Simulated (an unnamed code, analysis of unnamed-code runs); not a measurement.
## B2O3 (Cmc2_1), nudged elastic band: V_B hop (2.5 Å) (q = −3)

Wanted: path and barrier of a jump of B in B2O3 (Cmc2_1) at charge −3. The case: V_B hop (2.5 Å), in a cell of 80 host atoms with 1 B taken out.

Program: the unnamed code. Level of theory: plane-wave PAW DFT, PBEsol; nudged elastic band between two relaxed defect structures at fixed charge in a uniform background. Results are calculated unless marked as measured.

Report form: the programs' logs are mostly left out.

In doubt: the saddle or end points were not verified (step 4), which bears on barriers.

## 1. The starting structure

The cell holds 79 atoms: 31 B and 48 O. Its edges and angles: a = 9.090 Å, b = 9.090 Å, c = 8.269 Å, α = 90.0°, β = 90.0°, γ = 61.2°. It derives from B2O3 (space group Cmc2_1). Nearest the centre at fractional (0.418, 0.417, 0.409): O9 at 0.81 Å, B4 at 1.27 Å, O7 at 1.79 Å, O55 at 1.87 Å, O47 at 2.01 Å, O24 at 2.16 Å, B40 at 2.31 Å, B32 at 2.31 Å. The cell carries charge −3.

The cell's shortest repeat is 8.3 Å.

## 2. Relaxation of the start point, charge −3

A barrier is counted from a minimum, so both ends are relaxed first. Small random displacements break the symmetry of the ideal sites, so that the defect can distort if it gains by it. The charge of −3 is set by the electron count, and a uniform background keeps the cell neutral.

Input file qm3_c80k1.start/input.yaml:

```yaml
crystal:
  lattice:
    - [7.82613652, -4.62425029, 0.0]
    - [7.82613652, 4.62425029, 0.0]
    - [0.0, 0.0, 8.26881044]
  atoms:
    - { symbol: B, position: [0.00316275, 0.16197423, 0.2838455] }
    - { symbol: B, position: [0.49683725, 0.33802577, 0.0338455] }
    - { symbol: B, position: [0.16197423, 0.00316275, 0.0338455] }
    - { symbol: B, position: [0.33802577, 0.49683725, 0.2838455] }
    - { symbol: O, position: [0.37759302, 0.12240698, 0.25000543] }
    - { symbol: O, position: [0.12240698, 0.37759302, 5.43e-06] }
    - { symbol: O, position: [0.4604434, 0.33015121, 0.20930228] }
    - { symbol: O, position: [0.0395566, 0.16984879, 0.45930228] }
[... 67 atom lines left out ...]
    - { symbol: O, position: [0.9604434, 0.83015121, 0.70930228] }
    - { symbol: O, position: [0.5395566, 0.66984879, 0.95930228] }
    - { symbol: O, position: [0.83015121, 0.9604434, 0.95930228] }
    - { symbol: O, position: [0.66984879, 0.5395566, 0.70930228] }
total_charge: -3
basis:
  ecutwfc: 420
  xc_grid: 2
hamiltonian:
  xc: pbesol
kpoints:
  mp_grid: { grid: [1, 1, 1] }
scf:
  occupations: { method: fixed }
  max_iter: 100
output:
  forces: true
relax:
  f_tol: 0.02
  max_steps: 70
  random_displacement: { amplitude: 0.03, seed: 6505 }
```

The run is started by

```bash
> dft run input.yaml --threads 4 --pin off --max-ram 14131MiB --backend cpu --events-out ev --progress --plain --runs-dir out
```

Run time: 18 s. Hardware: 4 threads of Arm Neoverse V2, shared host; peak memory 0.74 GiB.

Step by step:

| step | energy less that of the first step (eV) | largest force component (eV/Å) |
| --- | --- | --- |
| 1 | 0.0000 | 7.1420 |
| 2 | -3.8349 | 4.3004 |
| 3 | -5.5171 | 0.4987 |
| 4 | -5.5687 | 0.2814 |
| 5 | -5.5793 | 0.0703 |
| 6 | -5.5801 | 0.0147 |

The atoms that moved most (Å, from the sites as typed, ahead of the random displacement, the mean shift of all atoms taken out):

| atom | dx | dy | dz | length |
| --- | --- | --- | --- | --- |
| O55 | 0.094 | -0.233 | -0.124 | 0.280 |
| O47 | -0.235 | -0.040 | -0.024 | 0.240 |
| O48 | 0.205 | -0.007 | -0.007 | 0.205 |
| O9 | 0.089 | 0.184 | 0.002 | 0.205 |
| B72 | -0.118 | -0.108 | -0.034 | 0.163 |
| O16 | 0.018 | 0.009 | 0.155 | 0.156 |
| O75 | -0.031 | -0.132 | 0.070 | 0.152 |
| O27 | -0.072 | 0.102 | -0.007 | 0.125 |

Neighbours of B4 at the end:

| atom | distance (Å) |
| --- | --- |
| O9 | 1.368 |
| O24 | 1.411 |
| O7 | 1.528 |
| O29 | 1.608 |
| B32 | 2.446 |
| B2 | 2.544 |
| B60 | 2.552 |
| B22 | 2.669 |
| B40 | 2.680 |
| B20 | 2.700 |

Numbers from this step:

| Quantity | Value |
| --- | --- |
| free energy | -31696.4814 eV |
| r.m.s. move of the farther half of the atoms | 0.04458 Å |
| largest move from the ideal geometry of this structure, a common shift of the far atoms taken out | 0.2760 Å |

The relaxation gained 5.580 eV and ended with a largest force component of 0.015 eV/Å.

## 3. Relaxation of the end point, charge −3

The end point is relaxed in the same cell and settings, so that the two energies compare. Atoms more than 3.2 Å from the middle of the hop start where the first relaxation left them, the nearer ones on or close to their ideal places, with small random displacements.

Input file qm3_c80k1.end/input.yaml:

```yaml
crystal:
  lattice:
    - [7.82613652, -4.62425029, 0.0]
    - [7.82613652, 4.62425029, 0.0]
    - [0.0, 0.0, 8.26881044]
  atoms:
    - { symbol: B, position: [0.00140583, 0.16335531, 0.28401739] }
    - { symbol: B, position: [0.49683725, 0.33802577, 0.0338455] }
[... 1 atom line left out ...]
    - { symbol: B, position: [0.49722, 0.337776, 0.533897] }
[... 2 atom lines left out ...]
    - { symbol: O, position: [0.4604434, 0.33015121, 0.20930228] }
[... 1 atom line left out ...]
    - { symbol: O, position: [0.33015121, 0.4604434, 0.45930228] }
[... 6 atom lines left out ...]
    - { symbol: O, position: [0.4604434, 0.33015121, 0.70930228] }
[... 7 atom lines left out ...]
    - { symbol: O, position: [0.37759302, 0.62240698, 0.25000543] }
[... 4 atom lines left out ...]
    - { symbol: O, position: [0.16984879, 0.5395566, 0.20930228] }
[... 2 atom lines left out ...]
    - { symbol: B, position: [0.16197423, 0.50316275, 0.5338455] }
[... 7 atom lines left out ...]
    - { symbol: B, position: [0.50316275, 0.16197423, 0.2838455] }
[... 6 atom lines left out ...]
    - { symbol: O, position: [0.5395566, 0.16984879, 0.45930228] }
[... 7 atom lines left out ...]
    - { symbol: O, position: [0.62240698, 0.37759302, 0.50000543] }
[... 4 atom lines left out ...]
    - { symbol: B, position: [0.50316275, 0.66197423, 0.2838455] }
[... 11 atom lines left out ...]
    - { symbol: B, position: [0.66197423, 0.50316275, 0.5338455] }
[... 6 atom lines left out ...]
    - { symbol: O, position: [0.6699071, 0.53658122, 0.71207212] }
total_charge: -3
basis:
  ecutwfc: 420
  xc_grid: 2
hamiltonian:
  xc: pbesol
kpoints:
  mp_grid: { grid: [1, 1, 1] }
scf:
  occupations: { method: fixed }
  max_iter: 100
output:
  forces: true
relax:
  f_tol: 0.02
  max_steps: 70
  random_displacement: { amplitude: 0.01, seed: 6505 }
```

Run time: 18 s. Hardware: 4 threads; peak memory 0.74 GiB.

The steps of the relaxation:

| step | energy less that of the first step (eV) | largest force component (eV/Å) |
| --- | --- | --- |
| 1 | 0.0000 | 6.5445 |
| 2 | -3.6958 | 3.6222 |
| 3 | -5.1401 | 0.6710 |
| 4 | -5.2114 | 0.3945 |
| 5 | -5.2312 | 0.0770 |
| 6 | -5.2335 | 0.0198 |

The atoms that moved most (Å, from the sites as typed, ahead of the random displacement):

| atom | dx | dy | dz | length |
| --- | --- | --- | --- | --- |
| O24 | 0.097 | 0.239 | -0.116 | 0.282 |
| O29 | -0.235 | 0.044 | -0.019 | 0.240 |
| O48 | -0.216 | 0.021 | 0.001 | 0.217 |
| O26 | 0.212 | 0.027 | -0.011 | 0.214 |
| O64 | -0.051 | 0.111 | 0.168 | 0.207 |
| O7 | 0.091 | -0.179 | 0.008 | 0.201 |
| B60 | -0.114 | 0.114 | -0.029 | 0.164 |
| O9 | 0.019 | -0.004 | 0.160 | 0.161 |

Neighbours of B4 at the end:

| atom | distance (Å) |
| --- | --- |
| O9 | 1.371 |
| O55 | 1.404 |
| O16 | 1.567 |
| O47 | 1.570 |
| B32 | 2.493 |
| B13 | 2.544 |
| B72 | 2.569 |
| B40 | 2.585 |
| B50 | 2.635 |

This step gave:

```yaml
free_energy: -31696.4813 eV
r_m_s_move_of_the_farther_half_of_the_atoms: 0.05670 Å
largest_move_from_the_ideal_geometry_of_this_structure_a_common_shift_of_the_far_atoms_taken_out: 0.2721 Å
```

The relaxation gained 5.234 eV and ended with a largest force component of 0.020 eV/Å. The end lies within 1 meV of the start.

## 4. Nudged elastic band, charge −3

3 movable images are laid between the ends on a pair-potential path, which keeps atoms from colliding in the first guess. Each image feels the true force across the path and a spring force along it. The highest image is set to climb to the top of the path.

This step: plane-wave PAW DFT, PBEsol; nudged elastic band between two relaxed defect structures at fixed charge in a uniform background.

Input file qm3_c80k1.neb/input.yaml:

```yaml
crystal:
  lattice:
    - [7.82613652, -4.62425029, 0.0]
    - [7.82613652, 4.62425029, 0.0]
    - [0.0, 0.0, 8.26881044]
  atoms:
    - { symbol: B, position: [0.00176903, 0.16301934, 0.28311869] }
    - { symbol: B, position: [0.49113333, 0.33834648, 0.04343737] }
    - { symbol: B, position: [0.16216547, 0.00235701, 0.03260689] }
    - { symbol: B, position: [0.34029537, 0.4963336, 0.29803149] }
    - { symbol: O, position: [0.37439635, 0.11964284, 0.23829818] }
    - { symbol: O, position: [0.12058735, 0.38144381, -0.00042352] }
    - { symbol: O, position: [0.45639196, 0.32858349, 0.21705224] }
    - { symbol: O, position: [0.04058517, 0.17095952, 0.4566415] }
    - { symbol: O, position: [0.3157387, 0.48582274, 0.45987588] }
    - { symbol: O, position: [0.16923477, 0.03553995, 0.20826613] }
    - { symbol: B, position: [0.00337981, 0.16249106, 0.78087798] }
    - { symbol: B, position: [0.1620971, 0.00261185, 0.53111302] }
    - { symbol: B, position: [0.34563403, 0.48789755, 0.78372185] }
    - { symbol: O, position: [0.37637158, 0.12208303, 0.75420213] }
    - { symbol: O, position: [0.13431804, 0.37167304, 0.50187077] }
    - { symbol: O, position: [0.46043351, 0.33207905, 0.72831694] }
    - { symbol: O, position: [0.04294207, 0.16981207, 0.95744173] }
    - { symbol: O, position: [0.3271056, 0.46587677, 0.96935795] }
    - { symbol: O, position: [0.16995931, 0.0383893, 0.70686493] }
    - { symbol: B, position: [0.00161894, 0.66500476, 0.28260068] }
    - { symbol: B, position: [0.49856207, 0.83497609, 0.03494002] }
    - { symbol: B, position: [0.16186219, 0.50711347, 0.03765373] }
    - { symbol: B, position: [0.33872124, 0.99486598, 0.28182548] }
    - { symbol: O, position: [0.38218294, 0.61880577, 0.24429744] }
    - { symbol: O, position: [0.11911355, 0.87993339, -0.00323718] }
    - { symbol: O, position: [0.46210011, 0.82778934, 0.20956227] }
    - { symbol: O, position: [0.0237852, 0.67608342, 0.45868452] }
    - { symbol: O, position: [0.33199727, 0.95955205, 0.45787906] }
    - { symbol: O, position: [0.16524887, 0.5440652, 0.20992044] }
    - { symbol: B, position: [0.00435831, 0.6609977, 0.78202476] }
    - { symbol: B, position: [0.50336536, 0.82941526, 0.53346591] }
    - { symbol: B, position: [0.17161124, 0.50238874, 0.53104116] }
    - { symbol: B, position: [0.34087502, 0.99519755, 0.78276571] }
    - { symbol: O, position: [0.37495364, 0.62427986, 0.75786522] }
    - { symbol: O, position: [0.11945008, 0.87865343, 0.49796423] }
    - { symbol: O, position: [0.46054059, 0.82768343, 0.7094587] }
    - { symbol: O, position: [0.03714073, 0.67328144, 0.95849643] }
    - { symbol: O, position: [0.33077434, 0.95624553, 0.95884865] }
    - { symbol: O, position: [0.16754488, 0.54168115, 0.71010983] }
    - { symbol: B, position: [0.49830144, 0.15986113, 0.29376394] }
    - { symbol: B, position: [0.99768071, 0.33893727, 0.03344773] }
    - { symbol: B, position: [0.6578211, 0.00669301, 0.03549351] }
    - { symbol: B, position: [0.84134776, 0.50042579, 0.28525857] }
    - { symbol: O, position: [0.8777116, 0.1234713, 0.2452708] }
    - { symbol: O, position: [0.62089903, 0.37566832, 0.01013764] }
    - { symbol: O, position: [0.96389623, 0.32952736, 0.20844157] }
    - { symbol: O, position: [0.5286293, 0.15029015, 0.45665407] }
    - { symbol: O, position: [0.8438746, 0.4724933, 0.45876006] }
    - { symbol: O, position: [0.6703608, 0.03800886, 0.20843837] }
    - { symbol: B, position: [0.49762763, 0.17473659, 0.78283337] }
    - { symbol: B, position: [1.00127545, 0.34337467, 0.53007912] }
    - { symbol: B, position: [0.65097915, 0.00754772, 0.53015132] }
    - { symbol: B, position: [0.83552639, 0.49639741, 0.78269174] }
    - { symbol: O, position: [0.87789474, 0.12284385, 0.75231697] }
    - { symbol: O, position: [0.65339162, 0.35817859, 0.48523264] }
    - { symbol: O, position: [0.9620901, 0.33061565, 0.70750769] }
    - { symbol: O, position: [0.5350609, 0.16984264, 0.96664303] }
    - { symbol: O, position: [0.83027307, 0.45628248, 0.95937148] }
    - { symbol: O, position: [0.66652464, 0.04217867, 0.70957747] }
    - { symbol: B, position: [0.50517606, 0.6572871, 0.28736792] }
    - { symbol: B, position: [0.99278492, 0.84073379, 0.03204691] }
    - { symbol: B, position: [0.66218353, 0.50038863, 0.03820566] }
    - { symbol: B, position: [0.83335019, 1.00121897, 0.2836217] }
    - { symbol: O, position: [0.87651557, 0.62621715, 0.23794932] }
    - { symbol: O, position: [0.62240059, 0.87670427, 0.00072872] }
    - { symbol: O, position: [0.9600502, 0.83361682, 0.2076531] }
    - { symbol: O, position: [0.53792745, 0.66711241, 0.45961007] }
    - { symbol: O, position: [0.82668319, 0.9662888, 0.4571889] }
    - { symbol: O, position: [0.67395578, 0.5391652, 0.21111055] }
    - { symbol: B, position: [0.50468545, 0.65702443, 0.78355433] }
    - { symbol: B, position: [0.99001528, 0.84030136, 0.5298649] }
    - { symbol: B, position: [0.66590987, 0.48375397, 0.53005383] }
    - { symbol: B, position: [0.83148427, 1.00001545, 0.78048049] }
    - { symbol: O, position: [0.87565338, 0.62291033, 0.754964] }
    - { symbol: O, position: [0.63454632, 0.86110142, 0.50869201] }
    - { symbol: O, position: [0.95650593, 0.83239018, 0.70679609] }
    - { symbol: O, position: [0.54250778, 0.66717455, 0.96118535] }
    - { symbol: O, position: [0.82696389, 0.96288207, 0.95771165] }
    - { symbol: O, position: [0.6702703, 0.53624524, 0.71117342] }
total_charge: -3
basis:
  ecutwfc: 420
  xc_grid: 2
hamiltonian:
  xc: pbesol
kpoints:
  mp_grid: { grid: [1, 1, 1] }
scf:
  occupations: { method: fixed }
  max_iter: 100
output:
  forces: true
neb:
  images: 3
  f_tol: 0.04
  climbing: true
  initial_path: idpp
  max_iterations: 45
  order_check: false
  final_atoms:
    - { symbol: B, position: [0.00296595, 0.16094503, 0.28155754] }
    - { symbol: B, position: [0.49642812, 0.33931214, 0.04840695] }
[... 1 atom line left out ...]
    - { symbol: B, position: [0.48817119, 0.34457494, 0.5340707] }
[... 2 atom lines left out ...]
    - { symbol: O, position: [0.48611642, 0.31473119, 0.21027059] }
[... 1 atom line left out ...]
    - { symbol: O, position: [0.33232252, 0.45931813, 0.47863455] }
[... 6 atom lines left out ...]
    - { symbol: O, position: [0.46622677, 0.32608718, 0.71966165] }
[... 7 atom lines left out ...]
    - { symbol: O, position: [0.35850275, 0.6525044, 0.23601107] }
[... 4 atom lines left out ...]
    - { symbol: O, position: [0.1506094, 0.5274795, 0.20703642] }
[... 2 atom lines left out ...]
    - { symbol: B, position: [0.17502224, 0.496453, 0.53317546] }
[... 7 atom lines left out ...]
    - { symbol: B, position: [0.50272062, 0.17059356, 0.2814488] }
[... 6 atom lines left out ...]
    - { symbol: O, position: [0.5420285, 0.1665438, 0.46048822] }
[... 7 atom lines left out ...]
    - { symbol: O, position: [0.62440068, 0.37405077, 0.50804606] }
[... 4 atom lines left out ...]
    - { symbol: B, position: [0.48416541, 0.6650899, 0.28030386] }
[... 11 atom lines left out ...]
    - { symbol: B, position: [0.65728688, 0.50363599, 0.5338524] }
[... 6 atom lines left out ...]
    - { symbol: O, position: [0.66744686, 0.54133976, 0.71152605] }
```

Wall time 3.9 min (4 threads); peak memory 1.8 GiB.

Images along the path:

| image | path (Å) | energy (eV) | B4: x, y, z (Å) |
| --- | --- | --- | --- |
| 0 | 0.000 | 0.0000 | 6.548, 0.722, 2.464 |
| 1 | 0.777 | -0.0718 | 6.862, 0.273, 2.785 |
| 2 | 1.553 | -0.5411 | 7.009, -0.065, 3.130 |
| 3 | 2.330 | 0.7932 | 6.688, -0.499, 3.462 |
| 4 | 3.501 | 0.0001 | 6.517, -0.664, 4.416 |

Read from the output:

```
free energy      : -31695.6882 eV
barrier forward  : 0.7932 eV
barrier backward : 0.7931 eV
end less start   : 1.15e-4 eV
hop length       : 2.394 Å
```

Track of the atom that was set to move:

| image | x (Å) | y (Å) | z (Å) | nearest neighbour | distance (Å) |
| --- | --- | --- | --- | --- | --- |
| 0 | 6.548 | 0.722 | 2.464 | O | 1.368 |
| 1 | 6.862 | 0.273 | 2.785 | O | 1.334 |
| 2 | 7.009 | -0.065 | 3.13 | O | 1.355 |
| 3 | 6.688 | -0.499 | 3.462 | O | 1.333 |
| 4 | 6.517 | -0.664 | 4.416 | O | 1.371 |

The band met its tolerance of 0.04 eV/Å after 21 iterations, with image 3 on top (the start counts as 0). B4, which moves farthest between the ends, has 3 O at 1.37 to 1.53 Å nearest at the start and 2 O at 1.33 to 1.38 Å at the top. Image 2 lies 0.541 eV under the start, so a lower structure than the start lies on the path, and the climb from it is at least 1.33 eV. In at least one step between neighbouring images a covalent bond changes partner or an atom goes far. The images sample such a step coarsely, so the top may lie higher.

(Part 1 of 2 ends here.)

[Logs are printed without paths, hosts, clocks, repeated set-up lines and the standing remarks that a program may print on its own settings, such as how far it seeks lower states.]

[Hosts, paths, dates, database ids (printed as entryN), source tags and the programs' standing remarks are cut or masked in the printed files.]
